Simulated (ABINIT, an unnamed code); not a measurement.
# GeS (Pnma): G0W0 on several meshes in ABINIT

Wanted: mesh dependence and cost of G0W0 for GeS (Pnma).

Main program and level: ABINIT 10.8.3; PBE and many-body steps on it, plane waves.

**1. The starting structure**

The structure is orthorhombic, space group Pnma (No. 62). The conventional cell has a = 10.481 Å, b = 3.646 Å, c = 4.299 Å, α = 90.00°, β = 90.00°, γ = 90.00°. Nearest to Ge lie 3 S at 2.44 to 2.45 Å. Nearest to S lie 3 Ge at 2.44 to 2.45 Å. Farther neighbours and most contacts between anions are not listed.

The cell and positions come from the Crystallography Open Database and are kept as given unless a step says otherwise.

**2. Empty states on the mesh, 1×4×4 mesh, 430 bands**

This step: ABINIT 10.8.3; DFT, PBE, plane waves, norm-conserving pseudopotentials.

The sums over transitions need many empty states on a uniform mesh; this step solves for them.

Input file run.abi:

```
acell 3*1.0 Angstrom
rprim 
  10.481000000000 0.000000000000 0.000000000000
  0.000000000000 3.646000000000 0.000000000000
  0.000000000000 0.000000000000 4.299000000000
ntypat 2
znucl 32 16
natom 8
typat 1 1 1 1 2 2 2 2
xred 
  0.122100000000 0.250000000000 0.127700000000
  0.377900000000 0.750000000000 0.627700000000
  0.622100000000 0.250000000000 0.372300000000
  0.877900000000 0.750000000000 0.872300000000
  0.849500000000 0.250000000000 0.502300000000
  0.650500000000 0.750000000000 0.002300000000
  0.349500000000 0.250000000000 0.997700000000
  0.150500000000 0.750000000000 0.497700000000
pp_dirpath "pseudos"
pseudos "Ge.upf, S.upf"
ecut 56
ngkpt 1 4 4
nshiftk 1
shiftk 0 0 0
kptopt 1
chksymbreak 0
iscf -2
irdden 1
istwfk *1
nband 430
nbdbuf 38
tolwfr 1e-09
nstep 60
prtvol 0
indata_prefix "in"
outdata_prefix "out"
tmpdata_prefix "tmp"
```

Run with:

```
$ OMP_NUM_THREADS=1 mpirun -n 9 abinit run.abi > log
```

Numbers of over 12 decimals in the logs are rounded to 6 here.

The program printed:

```text
.Version 10.8.3 of ABINIT. v10.8.2 released Aug 2026.

 Symmetries : space group Pn m a (# 62); Bravais oP (primitive ortho.)
[... echo of the input left out ...]
== DATASET  1 ==================================================================
-   mpi_nproc: 9, omp_nthreads: 1 (-1 if OMP is not activated)

--- !DatasetInfo
iteration_state: {dtset: 1, }
dimensions: {natom: 8, nkpt: 9, mband: 430, nsppol: 1, nspinor: 1, nspden: 1, mpw: 22228, }
cutoff_energies: {ecut:  56.0, pawecutdg:  -1.0, }
[...]
3.39508    3.39909    3.40258    3.40273    3.40699    3.40877    3.41782    3.43397
   3.43446    3.44963    3.45008    3.45405    3.45805    3.46282    3.46952    3.47188
   3.47604    3.51023    3.53514    3.53822    3.53894    3.54219
 prteigrs : prtvol=0 or 1, do not print more k-points.

== END DATASET(S) ==============================================================
================================================================================

 -outvars: echo values of variables after computation  --------
            nband         430
             nkpt           9
          spgroup          62
 [... the other variables as echoed above ...]

 Calculation completed.
```

The job ended after 13 min (9 MPI ranks of Arm Neoverse V1, shared host; peak memory 2.6 GiB; 2 h of CPU time).

Numbers from this step:

```
gap                                                           : 1.131 eV
k of the valence top                                          : 0, 0, 0
k of the conduction bottom                                    : 0, 0, 0
least direct gap                                              : 1.131 eV
k points computed                                             : 9
lowest point of the top converged band, above the valence top : 83.2924 eV
```

On this mesh the gap is 1.131 eV.

The density comes from a self-consistent run that is not shown.

**3. Screening, 1×4×4 mesh, 193 bands, screening to 141.5 eV**

The RPA dielectric matrix is built and inverted for each q.

This step: RPA screening on PBE, plane waves, norm-conserving pseudopotentials.

Edit run.abi of step 2 so:

```diff
@@ -26,10 +26,11 @@
 chksymbreak 0
-iscf -2
-irdden 1
 istwfk *1
-nband 430
-nbdbuf 38
-tolwfr 1e-09
-nstep 60
-prtvol 0
+occopt 1
+irdwfk 1
+optdriver 3
+nband 193
+ecuteps 5.2
+inclvkb 2
+awtr 1
+symchi 1
 indata_prefix "in"
```

Run with:

```
$ OMP_NUM_THREADS=1 mpirun -n 16 abinit run.abi > log
```

The program printed:

```text
.Version 10.8.3 of ABINIT. v10.8.2 released Aug 2026.

 Symmetries : space group Pn m a (# 62); Bravais oP (primitive ortho.)
[... echo of the input left out ...]
== DATASET  1 ==================================================================
-   mpi_nproc: 16, omp_nthreads: 1 (-1 if OMP is not activated)

--- !DatasetInfo
iteration_state: {dtset: 1, }
dimensions: {natom: 8, nkpt: 9, mband: 193, nsppol: 1, nspinor: 1, nspden: 1, mpw: 22228, }
cutoff_energies: {ecut:  56.0, pawecutdg:  -1.0, }
electrons: {nelect:   1.12000000E+02, charge:   0.00000000E+00, occopt:   1.00000000E+00, tsmear:   1.00000000E-02, }

 SCREENING: Calculation of the susceptibility and dielectric matrices

 Based on a program developped by R.W. Godby, V. Olevano, G. Onida, and L. Reining.
 Incorporated in ABINIT by V. Olevano, G.-M. Rignanese, and M. Torrent.
.Using double precision arithmetic ; gwpc =  8

[... cell and pseudopotentials left out ...]
--------------------------------------------------------------------------------

 ==== K-mesh for the wavefunctions ====
 Number of points in the irreducible wedge :     9
[... list of points left out ...]
 Together with  8 symmetry operations and time-reversal symmetry
 yields    16 points in the full Brillouin Zone.

 ==== Q-mesh for the screening function ====
 Number of points in the irreducible wedge :     9
[... list of points left out ...]
 Together with  8 symmetry operations and time-reversal symmetry
 yields    16 points in the full Brillouin Zone.

 setmesh: FFT mesh size selected  =    90x   32x   36
          total number of points  =       103680

 vcoul_init : cutoff-mode = AUXILIARY_FUNCTION
 q-points for optical limit:   1
     1)      0.000010    0.000020    0.000030

- screening: taking advantage of time-reversal symmetry
- Maximum band index for partially occupied states nbvw = 56
- Remaining bands to be divided among processors   nbcw = 137
- Number of bands treated by each node ~8

 Number of electrons calculated from density =  112.0000; Expected =  112.0000
 average of density, n =  0.101026
 r_s =    1.3320
 omega_plasma =   30.6601 [eV]

 calculating chi0 at frequencies [eV] :
  1    0.000000E+00    0.000000E+00
  2    0.000000E+00    3.066005E+01

--------------------------------------------------------------------------------
  q-point number  1        q = ( 0.000000, 0.000000, 0.000000) [r.l.u.]
--------------------------------------------------------------------------------
[... chi0 elements left out ...]
 For q-point:  0.000010 0.000020 0.000030
  dielectric constant =  11.8234
  dielectric constant without local fields =  13.6745

  Average fulfillment of the sum rule on Im[epsilon] for q-point    1 :     33.95  [%]
[... wings left out ...]
  q-point number  2        q = ( 0.000000, 0.250000, 0.000000) [r.l.u.]
--------------------------------------------------------------------------------
[... chi0 elements left out ...]
  Average fulfillment of the sum rule on Im[epsilon] for q-point    2 :     35.22  [%]

 [... 7 further q-points ...]
```

The job ended after 5.2 min (16 MPI ranks; peak memory 21 GiB; 83 min of CPU time).

Numbers from this step:

```
ε∞ with local fields, on this mesh, along the program's q direction : 11.82
the same without local fields                                       : 13.67
plasma frequency                                                    : 30.66 eV
plane waves in the screening matrix                                 : 635
```

Local fields lower ε∞ by 14 %. On a Γ-centred mesh this coarse the value itself is usually too large, while a short band sum pulls it down.

**4. 1×4×4**

The self-energy is evaluated for the states that the input lists, and the levels follow from it, in one-shot runs by the linearised quasiparticle equation.

This step: G0W0 on PBE, plane waves, norm-conserving pseudopotentials.

Edit run.abi of step 3 so:

```diff
@@ -29,8 +29,15 @@
 irdwfk 1
-optdriver 3
+optdriver 4
 nband 193
+gwcalctyp 0
+ecutsigx 56
+symsigma 1
+nkptgw 1
+kptgw 
+  0.0000000000 0.0000000000 0.0000000000
+bdgw 
+  55 58
 ecuteps 5.2
-inclvkb 2
-awtr 1
-symchi 1
+irdscr 1
+ppmodel 1
 indata_prefix "in"
```

The program printed:

```text
.Version 10.8.3 of ABINIT. v10.8.2 released Aug 2026.

 Symmetries : space group Pn m a (# 62); Bravais oP (primitive ortho.)
[... echo of the input left out ...]
== DATASET  1 ==================================================================
-   mpi_nproc: 16, omp_nthreads: 1 (-1 if OMP is not activated)

--- !DatasetInfo
iteration_state: {dtset: 1, }
dimensions: {natom: 8, nkpt: 9, mband: 193, nsppol: 1, nspinor: 1, nspden: 1, mpw: 22228, }
cutoff_energies: {ecut:  56.0, pawecutdg:  -1.0, }
electrons: {nelect:   1.12000000E+02, charge:   0.00000000E+00, occopt:   1.00000000E+00, tsmear:   1.00000000E-02, }

 SIGMA: Calculation of the GW corrections

 Based on a program developped by R.W. Godby, V. Olevano, G. Onida, and L. Reining.
 Incorporated in ABINIT by V. Olevano, G.-M. Rignanese, and M. Torrent.
.Using double precision arithmetic ; gwpc =  8

[... cell and pseudopotentials left out ...]
--------------------------------------------------------------------------------

 ==== K-mesh for the wavefunctions ====
 Number of points in the irreducible wedge :     9
[... list of points left out ...]
 Together with  8 symmetry operations and time-reversal symmetry
 yields    16 points in the full Brillouin Zone.

 ==== Q-mesh for screening function ====
 Number of points in the irreducible wedge :     9
[... list of points left out ...]
 Together with  8 symmetry operations and time-reversal symmetry
 yields    16 points in the full Brillouin Zone.

 vcoul_init : cutoff-mode = AUXILIARY_FUNCTION
 q-points for optical limit:   1
     1)      0.000010    0.000020    0.000030
 setmesh: FFT mesh size selected  =   144x   50x   60
          total number of points  =       432000

 Number of electrons calculated from density =  112.0000; Expected =  112.0000
 average of density, n =  0.101026
 r_s =    1.3320
 omega_plasma =   30.6601 [eV]

 === KS Band Gaps ===
  >>>> For spin  1
   Minimum direct gap =   1.1306 [eV], located at k-point      :   0.0000  0.0000  0.0000
   Fundamental gap    =   1.1306 [eV], Top of valence bands at :   0.0000  0.0000  0.0000
                                       Bottom of conduction at :   0.0000  0.0000  0.0000
 SIGMA fundamental parameters:
 PLASMON POLE MODEL  1
 number of plane-waves for SigmaX                22179
 number of plane-waves for SigmaC and W            635
 number of plane-waves for wavefunctions         22179
 number of bands                                   193
 number of independent spin polarizations            1
 number of spinorial components                      1
 number of k-points in IBZ                           9
 number of q-points in IBZ                           9
 number of symmetry operations                       8
 number of k-points in BZ                           16
 number of q-points in BZ                           16
 number of frequencies for dSigma/dE                 9
 frequency step for dSigma/dE [eV]                0.25
 number of omega for Sigma on real axis              0
 max omega for Sigma on real axis  [eV]           0.00
 zcut for avoiding poles [eV]                     0.10

 EPSILON^-1 parameters (SCR file):
 dimension of the eps^-1 matrix on file            635
 dimension of the eps^-1 matrix used               635
 number of plane-waves for wavefunctions         22179
 number of bands                                   193
 number of q-points in IBZ                           9
 number of frequencies                               2
 number of real frequencies                          1
 number of imag frequencies                          1

 matrix elements of self-energy operator (all in [eV])

 Perturbative Calculation

--- !SelfEnergy_ee
iteration_state: {dtset: 1, }
kpoint     : [   0.000,    0.000,    0.000, ]
spin       : 1
KS_gap     :    1.131
QP_gap     :    1.691
Delta_QP_KS:    0.560
data: !SigmaeeData |
     Band     E0 <VxcDFT>   SigX SigC(E0)      Z dSigC/dE  Sig(E)    E-E0       E
       55   4.583 -12.823 -15.086   1.950   0.774  -0.292 -13.065  -0.242   4.341
       56   5.423 -13.494 -15.302   1.641   0.775  -0.290 -13.624  -0.130   5.293
       57   6.554 -11.378  -7.293  -3.543   0.794  -0.259 -10.948   0.430   6.984
       58   8.008 -11.105  -6.965  -3.637   0.795  -0.258 -10.705   0.400   8.408

== END DATASET(S) ==============================================================
================================================================================

 -outvars: echo values of variables after computation  --------
           etotal      0.0000000000E+00
            nband         193
             nkpt           9
          spgroup          62
 [... the other variables as echoed above ...]

 Calculation completed.
```

Wall time 18 s (16 MPI ranks); peak memory 8.6 GiB.

This step gave:

```yaml
g0w0_gap_on_the_points_computed: 1.691 eV
starting_gap_on_the_mesh: 1.131 eV
k_of_the_valence_top: 0, 0, 0
k_of_the_conduction_bottom: 0, 0, 0
z_at_the_valence_top: 0.775
z_at_the_conduction_bottom: 0.794
least_direct_g0w0_gap_on_the_computed_points: 1.691 eV
```

The gap on the mesh goes from 1.13 eV to 1.69 eV, a correction of +0.56 eV.

**5. Empty states on the mesh, 1×2×2 mesh, 211 bands**

This step: DFT, PBE, plane waves, norm-conserving pseudopotentials.

Edit run.abi of step 4 so:

```diff
@@ -21,3 +21,3 @@
 ecut 56
-ngkpt 1 4 4
+ngkpt 1 2 2
 nshiftk 1
@@ -26,18 +26,10 @@
 chksymbreak 0
+iscf -2
+irdden 1
 istwfk *1
-occopt 1
-irdwfk 1
-optdriver 4
-nband 193
-gwcalctyp 0
-ecutsigx 56
-symsigma 1
-nkptgw 1
-kptgw 
-  0.0000000000 0.0000000000 0.0000000000
-bdgw 
-  55 58
-ecuteps 5.2
-irdscr 1
-ppmodel 1
+nband 211
+nbdbuf 18
+tolwfr 1e-09
+nstep 60
+prtvol 0
 indata_prefix "in"
```

Run with:

```
$ OMP_NUM_THREADS=4 mpirun -n 4 abinit run.abi > log
```

The program printed:

```text
.Version 10.8.3 of ABINIT. v10.8.2 released Aug 2026.

 Symmetries : space group Pn m a (# 62); Bravais oP (primitive ortho.)
[... echo of the input left out ...]
== DATASET  1 ==================================================================
-   mpi_nproc: 4, omp_nthreads: 4 (-1 if OMP is not activated)

--- !DatasetInfo
iteration_state: {dtset: 1, }
dimensions: {natom: 8, nkpt: 4, mband: 211, nsppol: 1, nspinor: 1, nspden: 1, mpw: 22228, }
cutoff_energies: {ecut:  56.0, pawecutdg:  -1.0, }
[...]
1.79426    1.79918    1.79975    1.80034    1.80433    1.82068    1.82261    1.82323
   1.84026    1.84564    1.84678    1.87043    1.87094    1.87212    1.87876    1.89245
   1.89582    1.89979    1.90712
 prteigrs : prtvol=0 or 1, do not print more k-points.

== END DATASET(S) ==============================================================
================================================================================

 -outvars: echo values of variables after computation  --------
            nband         211
             nkpt           4
          spgroup          62
 [... the other variables as echoed above ...]

 Calculation completed.
```

Wall time 1.9 min (4 MPI ranks); peak memory 0.7 GiB; 17 min of CPU time.

Numbers from this step:

```yaml
gap: 1.131 eV
k_of_the_valence_top: 0, 0, 0
k_of_the_conduction_bottom: 0, 0, 0
least_direct_gap: 1.131 eV
k_points_computed: 4
lowest_point_of_the_top_converged_band_above_the_valence_top: 43.33 eV
```

On this mesh the gap is 1.131 eV.

**6. Screening, 1×2×2 mesh, 193 bands, screening to 141.5 eV**

This step: RPA screening on PBE, plane waves, norm-conserving pseudopotentials.

Edit run.abi of step 5 so:

```diff
@@ -26,10 +26,11 @@
 chksymbreak 0
-iscf -2
-irdden 1
 istwfk *1
-nband 211
-nbdbuf 18
-tolwfr 1e-09
-nstep 60
-prtvol 0
+occopt 1
+irdwfk 1
+optdriver 3
+nband 193
+ecuteps 5.2
+inclvkb 2
+awtr 1
+symchi 1
 indata_prefix "in"
```

Run with:

```
$ OMP_NUM_THREADS=1 mpirun -n 16 abinit run.abi > log
```

The program printed:

```text
.Version 10.8.3 of ABINIT. v10.8.2 released Aug 2026.

 Symmetries : space group Pn m a (# 62); Bravais oP (primitive ortho.)
[... echo of the input left out ...]
== DATASET  1 ==================================================================
-   mpi_nproc: 16, omp_nthreads: 1 (-1 if OMP is not activated)

--- !DatasetInfo
iteration_state: {dtset: 1, }
dimensions: {natom: 8, nkpt: 4, mband: 193, nsppol: 1, nspinor: 1, nspden: 1, mpw: 22228, }
cutoff_energies: {ecut:  56.0, pawecutdg:  -1.0, }
electrons: {nelect:   1.12000000E+02, charge:   0.00000000E+00, occopt:   1.00000000E+00, tsmear:   1.00000000E-02, }

 SCREENING: Calculation of the susceptibility and dielectric matrices

 Based on a program developped by R.W. Godby, V. Olevano, G. Onida, and L. Reining.
 Incorporated in ABINIT by V. Olevano, G.-M. Rignanese, and M. Torrent.
.Using double precision arithmetic ; gwpc =  8

[... cell and pseudopotentials left out ...]
--------------------------------------------------------------------------------

 ==== K-mesh for the wavefunctions ====
 Number of points in the irreducible wedge :     4
[... list of points left out ...]
 Together with  8 symmetry operations and time-reversal symmetry
 yields     4 points in the full Brillouin Zone.

 ==== Q-mesh for the screening function ====
 Number of points in the irreducible wedge :     4
[... list of points left out ...]
 Together with  8 symmetry operations and time-reversal symmetry
 yields     4 points in the full Brillouin Zone.

 setmesh: FFT mesh size selected  =    90x   32x   36
          total number of points  =       103680

 vcoul_init : cutoff-mode = AUXILIARY_FUNCTION
 q-points for optical limit:   1
     1)      0.000010    0.000020    0.000030

- screening: taking advantage of time-reversal symmetry
- Maximum band index for partially occupied states nbvw = 56
- Remaining bands to be divided among processors   nbcw = 137
- Number of bands treated by each node ~8

 Number of electrons calculated from density =  112.0000; Expected =  112.0000
 average of density, n =  0.101026
 r_s =    1.3320
 omega_plasma =   30.6601 [eV]

 calculating chi0 at frequencies [eV] :
  1    0.000000E+00    0.000000E+00
  2    0.000000E+00    3.066005E+01

--------------------------------------------------------------------------------
  q-point number  1        q = ( 0.000000, 0.000000, 0.000000) [r.l.u.]
--------------------------------------------------------------------------------
[... chi0 elements left out ...]
 For q-point:  0.000010 0.000020 0.000030
  dielectric constant =  12.8880
  dielectric constant without local fields =  15.0225

  Average fulfillment of the sum rule on Im[epsilon] for q-point    1 :     33.94  [%]
[... wings left out ...]
  q-point number  2        q = ( 0.000000, 0.500000, 0.000000) [r.l.u.]
--------------------------------------------------------------------------------
[... chi0 elements left out ...]
  Average fulfillment of the sum rule on Im[epsilon] for q-point    2 :     33.44  [%]

 [... 2 further q-points ...]
```

Elapsed: 84 s, on 16 MPI ranks; peak memory 12 GiB.

Numbers from this step:

| Quantity | Value |
| --- | --- |
| ε∞ with local fields, on this mesh, along the program's q direction | 12.89 |
| the same without local fields | 15.02 |
| plasma frequency | 30.66 eV |
| plane waves in the screening matrix | 635 |

(Part 1 of 2 ends here.)

[Paths, hosts, dates, memory and timing lines, banners, echoed tables and standing remarks are left out of the program output.]

[Logs are printed without paths, hosts, clocks, repeated set-up lines and the standing remarks that a program may print on its own settings, such as how far it seeks lower states.]

[Runs of the session that timed out or met a known fault of the program may be left out.]

[Hosts, paths, dates, database ids (printed as entryN), source tags and the programs' standing remarks are cut or masked in the printed files.]

[G0W0 gaps are taken among the corrected bands and points alone; a level outside them can change the order at an edge.]

[Where the unnamed code stands beside ABINIT at settings called matched, ABINIT's density can come from a denser mesh and the files from another edition; pairs whose starting gaps differed by over 0.03 eV were left out, so agreement reads better than it is.]
